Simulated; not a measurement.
**NdSbTe: parallel and opposed starts**

Aim: find out whether NdSbTe carries moments, and which collinear order costs least.

Calculated with an electronic-structure code; PBE with U = 6 eV on Nd f; plane-wave spin-polarised DFT, collinear, default PAW files, self-consistent single point.

**Measured values to reproduce.**

For NdSbTe, ZrSiS/PbFCl type (polycrystalline, 1.8 K), “On the magnetic structures of 1:1:1 stoichiometric topological phases LnSbTe (Ln = Pr, Nd, Dy and Er)” (2023, arxiv:2307.00838) gives, by neutron powder diffraction, Rietveld refinement: moment (ordered moment per Nd, in ac plane) 1.7 ± 0.1 μB [depends on constant-moment model fitted to weak powder reflections; measured not far …].

Report form: the programs' logs are mostly left out.

In doubt: a part-filled 4f shell, where there is one, can sit in one of many states, so energies may not be the lowest and differences between runs may mislead.

## Step 1: Set-up

Symmetry: P4/nmm, No. 129, tetragonal system. The conventional cell has a = 4.343 Å, b = 4.343 Å, c = 9.599 Å, α = 90.00°, β = 90.00°, γ = 90.00°. Nearest to Nd lie 5 Te at 3.22 to 3.36 Å and 4 Sb at 3.42 Å. Nearest to Sb lie 4 Sb at 3.07 Å and 4 Nd at 3.42 Å. Te has 5 Nd at 3.22 to 3.36 Å nearest. Farther neighbours and most contacts between anions are not listed.

Coordinates:

```cif
data_structure
_symmetry_space_group_name_H-M 'P 1'
_symmetry_Int_Tables_number 1
_cell_length_a 4.3426
_cell_length_b 4.3426
_cell_length_c 9.5988
_cell_angle_alpha 90.000
_cell_angle_beta 90.000
_cell_angle_gamma 90.000
_cell_volume 181.01
loop_
_atom_site_label
_atom_site_type_symbol
_atom_site_fract_x
_atom_site_fract_y
_atom_site_fract_z
_atom_site_occupancy
Nd1 Nd 0.00000 0.50000 0.72528 1
Nd2 Nd 0.50000 0.00000 0.27472 1
Sb3 Sb 0.00000 0.00000 0.00000 1
Sb4 Sb 0.50000 0.50000 0.00000 1
Te5 Te 0.00000 0.50000 0.37531 1
Te6 Te 0.50000 0.00000 0.62469 1
```

## Step 2: Run 1 (ferro ++)

The density is converged from the given moments; the state reached depends on that start.

All moments start parallel, the simplest order.

input.yaml

```yaml
crystal:
  lattice:
    - [4.34256079, 0.0, 0.0]
    - [0.0, 4.34256079, 0.0]
    - [0.0, 0.0, 9.59876622]
  atoms:
    - { symbol: Nd, position: [0.0, 0.5, 0.72527875], spin: 3.0 }
    - { symbol: Nd, position: [0.5, 0.0, 0.27472125], spin: 3.0 }
    - { symbol: Sb, position: [0.0, 0.0, 0.0] }
    - { symbol: Sb, position: [0.5, 0.5, 0.0] }
    - { symbol: Te, position: [0.0, 0.5, 0.37531027] }
    - { symbol: Te, position: [0.5, 0.0, 0.62468973] }
magnetization:
  spin_polarized: true
kpoints:
  mp_grid: { grid: [6, 6, 4] }
hamiltonian:
  xc: pbe
  hubbard: { sites: [{ species: Nd, l: f, u_eff: 6.0 }] }
scf:
  occupations: { method: fermi_dirac, width: 0.05 }
checkpoint:
  write: ground.run
  compress: false
  write_wavefunctions: false
  write_every: 100000
```

Launch:

```console
$ dft run input.yaml --threads 4 --pin off --max-ram 8192MiB --backend cpu --events-out ev --progress --plain --runs-dir out
```

Wall time 45 s (4 threads of Arm Neoverse V2, shared host); peak memory 1 GiB; 2.8 min of CPU time.

Site moment by atom:

```
atom  site moment (μB)
 Nd1              3.03
 Nd2              3.03
 Sb3             -0.02
 Sb4             -0.02
 Te5             -0.04
 Te6             -0.04
```

The run ends ferromagnetic, with moments up to 3.03 μB.

## Step 3: Run 2 (antiferro +−)

Now an order with opposed moments, at the same cutoff and smearing.

The shells start from the occupation matrices of the lowest run so far, in the hope that the orders share one orbital state.

input.yaml

```yaml
crystal:
  lattice:
    - [4.34256079, 0.0, 0.0]
    - [0.0, 4.34256079, 0.0]
    - [0.0, 0.0, 9.59876622]
  atoms:
    - { symbol: Nd, position: [0.0, 0.5, 0.72527875], spin: 3.0 }
    - { symbol: Nd, position: [0.5, 0.0, 0.27472125], spin: -3.0 }
    - { symbol: Sb, position: [0.0, 0.0, 0.0] }
    - { symbol: Sb, position: [0.5, 0.5, 0.0] }
    - { symbol: Te, position: [0.0, 0.5, 0.37531027] }
    - { symbol: Te, position: [0.5, 0.0, 0.62468973] }
magnetization:
  spin_polarized: true
kpoints:
  mp_grid: { grid: [6, 6, 4] }
hamiltonian:
  xc: pbe
  hubbard:
    occupation_matrices:
      a0_more:
        matrix:
          - [0.2279, 0.0, 0.0, 0.0, -0.407, 0.0, 0.0]
          - [0.0, 0.5747, -0.3896, 0.0, 0.0, -0.2683, 0.1017]
          - [0.0, -0.3896, 0.5747, 0.0, 0.0, -0.1017, 0.2683]
          - [0.0, 0.0, 0.0, 0.0088, 0.0, 0.0, 0.0]
          - [-0.407, 0.0, 0.0, 0.0, 0.7774, 0.0, 0.0]
          - [0.0, -0.2683, -0.1017, 0.0, 0.0, 0.4333, -0.3907]
          - [0.0, 0.1017, 0.2683, 0.0, 0.0, -0.3907, 0.4333]
      a0_less:
        matrix:
          - [0.0076, 0.0, 0.0, 0.0, 0.0004, 0.0, 0.0]
          - [0.0, 0.0067, 0.0005, 0.0, 0.0, 0.0033, -0.0001]
          - [0.0, 0.0005, 0.0067, 0.0, 0.0, 0.0001, -0.0033]
          - [0.0, 0.0, 0.0, 0.006, 0.0, 0.0, 0.0]
          - [0.0004, 0.0, 0.0, 0.0, 0.0058, 0.0, 0.0]
          - [0.0, 0.0033, 0.0001, 0.0, 0.0, 0.007, 0.0004]
          - [0.0, -0.0001, -0.0033, 0.0, 0.0, 0.0004, 0.007]
      a1_more:
        matrix:
          - [0.2279, 0.0, 0.0, 0.0, 0.407, 0.0, 0.0]
          - [0.0, 0.5747, 0.3896, 0.0, 0.0, -0.2683, -0.1017]
          - [0.0, 0.3896, 0.5747, 0.0, 0.0, 0.1017, 0.2683]
          - [0.0, 0.0, 0.0, 0.0088, 0.0, 0.0, 0.0]
          - [0.407, 0.0, 0.0, 0.0, 0.7774, 0.0, 0.0]
          - [0.0, -0.2683, 0.1017, 0.0, 0.0, 0.4333, 0.3907]
          - [0.0, -0.1017, 0.2683, 0.0, 0.0, 0.3907, 0.4333]
      a1_less:
        matrix:
          - [0.0076, 0.0, 0.0, 0.0, -0.0004, 0.0, 0.0]
          - [0.0, 0.0067, -0.0005, 0.0, 0.0, 0.0033, 0.0001]
          - [0.0, -0.0005, 0.0067, 0.0, 0.0, -0.0001, -0.0033]
          - [0.0, 0.0, 0.0, 0.006, 0.0, 0.0, 0.0]
          - [-0.0004, 0.0, 0.0, 0.0, 0.0058, 0.0, 0.0]
          - [0.0, 0.0033, -0.0001, 0.0, 0.0, 0.007, -0.0004]
          - [0.0, 0.0001, -0.0033, 0.0, 0.0, -0.0004, 0.007]
    sites:
      - { site: 0, l: f, u_eff: 6.0, starting_ns: [{ spin: up, occupation_matrix: a0_more }, { spin: down, occupation_matrix: a0_less }] }
      - { site: 1, l: f, u_eff: 6.0, starting_ns: [{ spin: up, occupation_matrix: a1_less }, { spin: down, occupation_matrix: a1_more }] }
scf:
  occupations: { method: fermi_dirac, width: 0.05 }
  lower_state_search: "off"
checkpoint:
  write: ground.run
  compress: false
  write_wavefunctions: false
  write_every: 100000
```

It took 53 s on 4 threads; peak memory 1.1 GiB; 3.5 min of CPU time.

Site moment by atom:

```
atom  site moment (μB)
 Nd1              3.04
 Nd2             -3.04
 Sb3              0.00
 Sb4              0.00
 Te5              0.02
 Te6             -0.02
```

The run ends antiferromagnetic, with moments up to 3.04 μB, 0.897 meV an atom below the first run in free energy.

## Step 4: Run 3 (antiferro q=(1/2,1/2,0) +−+−)

Wavevectors q are in fractions of the reciprocal vectors of the first cell as typed.

The shells start from the occupation matrices of the lowest run so far, in the hope that the orders share one orbital state.

The cell is doubled to 12 atoms to hold this order.

input.yaml

```yaml
crystal:
  lattice:
    - [8.68512158, 0.0, 0.0]
    - [4.34256079, 4.34256079, 0.0]
    - [0.0, 0.0, 9.59876622]
  atoms:
    - { symbol: Nd, position: [0.75, 0.5, 0.72527875], spin: 3.0 }
    - { symbol: Nd, position: [0.25, 0.5, 0.72527875], spin: -3.0 }
    - { symbol: Nd, position: [0.25, 0.0, 0.27472125], spin: 3.0 }
    - { symbol: Nd, position: [0.75, 0.0, 0.27472125], spin: -3.0 }
    - { symbol: Sb, position: [0.0, 0.0, 0.0] }
    - { symbol: Sb, position: [0.5, 0.0, 0.0] }
    - { symbol: Sb, position: [0.0, 0.5, 0.0] }
    - { symbol: Sb, position: [0.5, 0.5, 0.0] }
    - { symbol: Te, position: [0.75, 0.5, 0.37531027] }
    - { symbol: Te, position: [0.25, 0.5, 0.37531027] }
    - { symbol: Te, position: [0.25, 0.0, 0.62468973] }
    - { symbol: Te, position: [0.75, 0.0, 0.62468973] }
magnetization:
  spin_polarized: true
kpoints:
  mp_grid: { grid: [3, 6, 4] }
hamiltonian:
  xc: pbe
  hubbard:
    occupation_matrices:
      a0_more:
        matrix:
          - [0.2274, 0.0, 0.0, 0.0, -0.4066, 0.0, 0.0]
          - [0.0, 0.5752, -0.389, 0.0, 0.0, -0.2688, 0.1014]
          - [0.0, -0.389, 0.5752, 0.0, 0.0, -0.1014, 0.2688]
          - [0.0, 0.0, 0.0, 0.0092, 0.0, 0.0, 0.0]
          - [-0.4066, 0.0, 0.0, 0.0, 0.778, 0.0, 0.0]
          - [0.0, -0.2688, -0.1014, 0.0, 0.0, 0.4335, -0.3901]
          - [0.0, 0.1014, 0.2688, 0.0, 0.0, -0.3901, 0.4335]
      a0_less:
        matrix:
          - [0.0075, 0.0, 0.0, 0.0, 0.0004, 0.0, 0.0]
          - [0.0, 0.0066, 0.0005, 0.0, 0.0, 0.0032, -0.0001]
          - [0.0, 0.0005, 0.0066, 0.0, 0.0, 0.0001, -0.0032]
          - [0.0, 0.0, 0.0, 0.0058, 0.0, 0.0, 0.0]
          - [0.0004, 0.0, 0.0, 0.0, 0.0057, 0.0, 0.0]
          - [0.0, 0.0032, 0.0001, 0.0, 0.0, 0.0068, 0.0004]
          - [0.0, -0.0001, -0.0032, 0.0, 0.0, 0.0004, 0.0068]
      a1_more:
        matrix:
          - [0.2274, 0.0, 0.0, 0.0, 0.4066, 0.0, 0.0]
          - [0.0, 0.5752, 0.389, 0.0, 0.0, -0.2688, -0.1014]
          - [0.0, 0.389, 0.5752, 0.0, 0.0, 0.1014, 0.2688]
          - [0.0, 0.0, 0.0, 0.0092, 0.0, 0.0, 0.0]
          - [0.4066, 0.0, 0.0, 0.0, 0.778, 0.0, 0.0]
          - [0.0, -0.2688, 0.1014, 0.0, 0.0, 0.4335, 0.3901]
          - [0.0, -0.1014, 0.2688, 0.0, 0.0, 0.3901, 0.4335]
      a1_less:
        matrix:
          - [0.0075, 0.0, 0.0, 0.0, -0.0004, 0.0, 0.0]
          - [0.0, 0.0066, -0.0005, 0.0, 0.0, 0.0032, 0.0001]
          - [0.0, -0.0005, 0.0066, 0.0, 0.0, -0.0001, -0.0032]
          - [0.0, 0.0, 0.0, 0.0058, 0.0, 0.0, 0.0]
          - [-0.0004, 0.0, 0.0, 0.0, 0.0057, 0.0, 0.0]
          - [0.0, 0.0032, -0.0001, 0.0, 0.0, 0.0068, -0.0004]
          - [0.0, 0.0001, -0.0032, 0.0, 0.0, -0.0004, 0.0068]
    sites:
      - { site: 0, l: f, u_eff: 6.0, starting_ns: [{ spin: up, occupation_matrix: a0_more }, { spin: down, occupation_matrix: a0_less }] }
      - { site: 1, l: f, u_eff: 6.0, starting_ns: [{ spin: up, occupation_matrix: a0_less }, { spin: down, occupation_matrix: a0_more }] }
      - { site: 2, l: f, u_eff: 6.0, starting_ns: [{ spin: up, occupation_matrix: a1_more }, { spin: down, occupation_matrix: a1_less }] }
      - { site: 3, l: f, u_eff: 6.0, starting_ns: [{ spin: up, occupation_matrix: a1_less }, { spin: down, occupation_matrix: a1_more }] }
scf:
  occupations: { method: fermi_dirac, width: 0.05 }
  lower_state_search: "off"
checkpoint:
  write: ground.run
  compress: false
  write_wavefunctions: false
  write_every: 100000
```

It took 84 s on 4 threads; peak memory 2.2 GiB; 5.5 min of CPU time.

Site moment by atom:

| atom | site moment (μB) |
| --- | --- |
| Nd1 | 3.04 |
| Nd2 | -3.04 |
| Nd3 | 3.04 |
| Nd4 | -3.04 |
| Sb5 | 0.00 |
| Sb6 | 0.00 |
| Sb7 | 0.00 |
| Sb8 | 0.00 |
| Te9 | -0.01 |
| Te10 | 0.01 |
| Te11 | -0.01 |
| Te12 | 0.01 |

The run ends antiferromagnetic, with moments up to 3.04 μB, 0.666 meV an atom below the first run in free energy.

## Step 5: Run 4 (antiferro q=(0,1/2,0) +−+−)

A self-consistent run from these starting moments shows which magnetic state they lead to.

The shells start from the occupation matrices of the lowest run so far, in the hope that the orders share one orbital state.

This order needs a doubled cell of 12 atoms.

This run holds the same structure in another cell (a 8.685 → 4.343 Å, b 6.141 → 8.685 Å, γ 45.0 → 90.0°).

Edit input.yaml of step 4 so:

```diff
@@ -2,18 +2,18 @@
   lattice:
-    - [8.68512158, 0.0, 0.0]
-    - [4.34256079, 4.34256079, 0.0]
+    - [4.34256079, 0.0, 0.0]
+    - [0.0, 8.68512158, 0.0]
     - [0.0, 0.0, 9.59876622]
   atoms:
-    - { symbol: Nd, position: [0.75, 0.5, 0.72527875], spin: 3.0 }
-    - { symbol: Nd, position: [0.25, 0.5, 0.72527875], spin: -3.0 }
-    - { symbol: Nd, position: [0.25, 0.0, 0.27472125], spin: 3.0 }
-    - { symbol: Nd, position: [0.75, 0.0, 0.27472125], spin: -3.0 }
+    - { symbol: Nd, position: [0.0, 0.25, 0.72527875], spin: 3.0 }
+    - { symbol: Nd, position: [0.0, 0.75, 0.72527875], spin: -3.0 }
+    - { symbol: Nd, position: [0.5, 0.0, 0.27472125], spin: 3.0 }
+    - { symbol: Nd, position: [0.5, 0.5, 0.27472125], spin: -3.0 }
     - { symbol: Sb, position: [0.0, 0.0, 0.0] }
-    - { symbol: Sb, position: [0.5, 0.0, 0.0] }
     - { symbol: Sb, position: [0.0, 0.5, 0.0] }
-    - { symbol: Sb, position: [0.5, 0.5, 0.0] }
-    - { symbol: Te, position: [0.75, 0.5, 0.37531027] }
-    - { symbol: Te, position: [0.25, 0.5, 0.37531027] }
-    - { symbol: Te, position: [0.25, 0.0, 0.62468973] }
-    - { symbol: Te, position: [0.75, 0.0, 0.62468973] }
+    - { symbol: Sb, position: [0.5, 0.25, 0.0] }
+    - { symbol: Sb, position: [0.5, 0.75, 0.0] }
+    - { symbol: Te, position: [0.0, 0.25, 0.37531027] }
+    - { symbol: Te, position: [0.0, 0.75, 0.37531027] }
+    - { symbol: Te, position: [0.5, 0.0, 0.62468973] }
+    - { symbol: Te, position: [0.5, 0.5, 0.62468973] }
 magnetization:
@@ -21,3 +21,3 @@
 kpoints:
-  mp_grid: { grid: [3, 6, 4] }
+  mp_grid: { grid: [6, 3, 4] }
 hamiltonian:
```

Run time: 93 s. Hardware: 4 threads; peak memory 2.4 GiB.

The run ends antiferromagnetic, with moments up to 3.04 μB, 0.933 meV an atom below the first run in free energy.

## Step 6: Order 5, typed as antiferro q=(0,0,1/2) +−−+

To compare like with like, the orbital state of the lowest run so far is carried over.

The cell is doubled to 12 atoms to hold this order.

This run holds the same structure in another cell (b 8.685 → 4.343 Å, c 9.599 → 19.198 Å).

input.yaml

```yaml
crystal:
  lattice:
    - [4.34256079, 0.0, 0.0]
    - [0.0, 4.34256079, 0.0]
    - [0.0, 0.0, 19.19753244]
  atoms:
    - { symbol: Nd, position: [0.0, 0.5, 0.362639375], spin: 3.0 }
    - { symbol: Nd, position: [0.0, 0.5, 0.862639375], spin: -3.0 }
    - { symbol: Nd, position: [0.5, 0.0, 0.137360625], spin: -3.0 }
    - { symbol: Nd, position: [0.5, 0.0, 0.637360625], spin: 3.0 }
    - { symbol: Sb, position: [0.0, 0.0, 0.0] }
    - { symbol: Sb, position: [0.0, 0.0, 0.5] }
    - { symbol: Sb, position: [0.5, 0.5, 0.0] }
    - { symbol: Sb, position: [0.5, 0.5, 0.5] }
    - { symbol: Te, position: [0.0, 0.5, 0.187655135] }
    - { symbol: Te, position: [0.0, 0.5, 0.687655135] }
    - { symbol: Te, position: [0.5, 0.0, 0.312344865] }
    - { symbol: Te, position: [0.5, 0.0, 0.812344865] }
magnetization:
  spin_polarized: true
kpoints:
  mp_grid: { grid: [6, 6, 2] }
hamiltonian:
  xc: pbe
  hubbard:
    occupation_matrices:
      a0_more:
        matrix:
          - [0.2272, 0.0, 0.0001, 0.0, -0.4062, 0.0001, 0.0]
          - [0.0, 0.5752, -0.3889, 0.0001, -0.0002, -0.2691, 0.1016]
          - [0.0001, -0.3889, 0.5751, 0.0, -0.0001, -0.1013, 0.2693]
          - [0.0, 0.0001, 0.0, 0.0092, 0.0, 0.0, -0.0001]
          - [-0.4062, -0.0002, -0.0001, 0.0, 0.7785, -0.0001, 0.0]
          - [0.0001, -0.2691, -0.1013, 0.0, -0.0001, 0.4331, -0.3898]
          - [0.0, 0.1016, 0.2693, -0.0001, 0.0, -0.3898, 0.4337]
      a0_less:
        matrix:
          - [0.0074, 0.0, 0.0, 0.0, 0.0004, 0.0, 0.0]
          - [0.0, 0.0066, 0.0005, 0.0, -0.0001, 0.0032, -0.0001]
          - [0.0, 0.0005, 0.0067, 0.0, 0.0, 0.0001, -0.0033]
          - [0.0, 0.0, 0.0, 0.0058, 0.0, 0.0, 0.0]
          - [0.0004, -0.0001, 0.0, 0.0, 0.0056, 0.0, 0.0]
          - [0.0, 0.0032, 0.0001, 0.0, 0.0, 0.0067, 0.0003]
          - [0.0, -0.0001, -0.0033, 0.0, 0.0, 0.0003, 0.0069]
      a1_more:
        matrix:
          - [0.2272, 0.0, 0.0001, 0.0, 0.4062, -0.0001, 0.0]
          - [0.0, 0.5752, 0.3889, -0.0001, -0.0002, -0.2691, -0.1016]
          - [0.0001, 0.3889, 0.5751, 0.0, 0.0001, 0.1013, 0.2693]
          - [0.0, -0.0001, 0.0, 0.0092, 0.0, 0.0, -0.0001]
          - [0.4062, -0.0002, 0.0001, 0.0, 0.7785, -0.0001, 0.0]
          - [-0.0001, -0.2691, 0.1013, 0.0, -0.0001, 0.4331, 0.3898]
          - [0.0, -0.1016, 0.2693, -0.0001, 0.0, 0.3898, 0.4337]
      a1_less:
        matrix:
          - [0.0074, 0.0, 0.0, 0.0, -0.0004, 0.0, 0.0]
          - [0.0, 0.0066, -0.0005, 0.0, -0.0001, 0.0032, 0.0001]
          - [0.0, -0.0005, 0.0067, 0.0, 0.0, -0.0001, -0.0033]
          - [0.0, 0.0, 0.0, 0.0058, 0.0, 0.0, 0.0]
          - [-0.0004, -0.0001, 0.0, 0.0, 0.0056, 0.0, 0.0]
          - [0.0, 0.0032, -0.0001, 0.0, 0.0, 0.0067, -0.0003]
          - [0.0, 0.0001, -0.0033, 0.0, 0.0, -0.0003, 0.0069]
    sites:
      - { site: 0, l: f, u_eff: 6.0, starting_ns: [{ spin: up, occupation_matrix: a0_more }, { spin: down, occupation_matrix: a0_less }] }
      - { site: 1, l: f, u_eff: 6.0, starting_ns: [{ spin: up, occupation_matrix: a0_less }, { spin: down, occupation_matrix: a0_more }] }
      - { site: 2, l: f, u_eff: 6.0, starting_ns: [{ spin: up, occupation_matrix: a1_less }, { spin: down, occupation_matrix: a1_more }] }
      - { site: 3, l: f, u_eff: 6.0, starting_ns: [{ spin: up, occupation_matrix: a1_more }, { spin: down, occupation_matrix: a1_less }] }
scf:
  occupations: { method: fermi_dirac, width: 0.05 }
  lower_state_search: "off"
checkpoint:
  write: ground.run
  compress: false
  write_wavefunctions: false
  write_every: 100000
```

The job ended after 3.4 min (4 threads; peak memory 2.8 GiB).

The run ends antiferromagnetic, with moments up to 3.03 μB, 0.145 meV an atom below the first run in free energy.

## Step 7: Order 6, typed as antiferro q=(0,0,1/2) +−+−

To compare like with like, the orbital state of the lowest run so far is carried over.

The cell is doubled to 12 atoms to hold this order.

Edit input.yaml of step 6 so:

```diff
@@ -8,4 +8,4 @@
     - { symbol: Nd, position: [0.0, 0.5, 0.862639375], spin: -3.0 }
-    - { symbol: Nd, position: [0.5, 0.0, 0.137360625], spin: -3.0 }
-    - { symbol: Nd, position: [0.5, 0.0, 0.637360625], spin: 3.0 }
+    - { symbol: Nd, position: [0.5, 0.0, 0.137360625], spin: 3.0 }
+    - { symbol: Nd, position: [0.5, 0.0, 0.637360625], spin: -3.0 }
     - { symbol: Sb, position: [0.0, 0.0, 0.0] }
@@ -65,4 +65,4 @@
       - { site: 1, l: f, u_eff: 6.0, starting_ns: [{ spin: up, occupation_matrix: a0_less }, { spin: down, occupation_matrix: a0_more }] }
-      - { site: 2, l: f, u_eff: 6.0, starting_ns: [{ spin: up, occupation_matrix: a1_less }, { spin: down, occupation_matrix: a1_more }] }
-      - { site: 3, l: f, u_eff: 6.0, starting_ns: [{ spin: up, occupation_matrix: a1_more }, { spin: down, occupation_matrix: a1_less }] }
+      - { site: 2, l: f, u_eff: 6.0, starting_ns: [{ spin: up, occupation_matrix: a1_more }, { spin: down, occupation_matrix: a1_less }] }
+      - { site: 3, l: f, u_eff: 6.0, starting_ns: [{ spin: up, occupation_matrix: a1_less }, { spin: down, occupation_matrix: a1_more }] }
 scf:
```

Run time: 2.9 min. Hardware: 4 threads; peak memory 2.8 GiB; 12 min of CPU time.

The run ends antiferromagnetic, with moments up to 3.04 μB, 0.886 meV an atom below the first run in free energy.

(Continued in part 2 of 2.)

[Logs and program files are shortened in this print: banners, set-up blocks, solver, clock and traceback lines can be left out without a mark of their own.]

[Logs are printed without paths, hosts, clocks, repeated set-up lines and the standing remarks that a program may print on its own settings, such as how far it seeks lower states.]

[Hosts, paths, dates, database ids (printed as entryN), source tags and the programs' standing remarks are cut or masked in the printed files.]

[Where a cell is said to come from a database of computed structures, the database is the Materials Project.]
